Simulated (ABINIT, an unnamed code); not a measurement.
Planning a run of ABINIT 10.8.3.22 (patched build) on NaF (Villiaumite). The input:

```
acell 3*1.0 Angstrom
rprim 
  -0.000000000000 2.320000000000 2.320000000000
  2.320000000000 -0.000000000000 2.320000000000
  2.320000000000 2.320000000000 -0.000000000000
ntypat 2
znucl 11 9
natom 2
typat 1 2
xred 
  0.000000000000 0.000000000000 0.000000000000
  0.500000000000 0.500000000000 0.500000000000
pp_dirpath "pseudos"
pseudos "Na.upf, F.upf"
ecut 38
ngkpt 4 4 4
nshiftk 1
shiftk 0 0 0
kptopt 1
chksymbreak 0
iscf -2
irdden 1
istwfk *1
nband 90
nbdbuf 8
tolwfr 1e-09
nstep 60
prtvol 0
indata_prefix "in"
outdata_prefix "out"
tmpdata_prefix "tmp"
```

```sh
abinit run.abi > log
```

Question: Estimate wall time and host memory on 1 MPI rank of Arm Neoverse V2, shared host.

It took 22 s; on shared hardware allow 11 s to 45 s. Peak host memory was 0.08 GiB.

[Paths, hosts, dates, memory and timing lines, banners, echoed tables and standing remarks are left out of the program output.]

[Logs are printed without paths, hosts, clocks, repeated set-up lines and the standing remarks that a program may print on its own settings, such as how far it seeks lower states.]

[Runs of the session that timed out or met a known fault of the program may be left out.]

[Hosts, paths, dates, database ids (printed as entryN), source tags and the programs' standing remarks are cut or masked in the printed files.]

[G0W0 gaps are taken among the corrected bands and points alone; a level outside them can change the order at an edge.]

[Where the unnamed code stands beside ABINIT at settings called matched, ABINIT's density can come from a denser mesh and the files from another edition; pairs whose starting gaps differed by over 0.03 eV were left out, so agreement reads better than it is.]
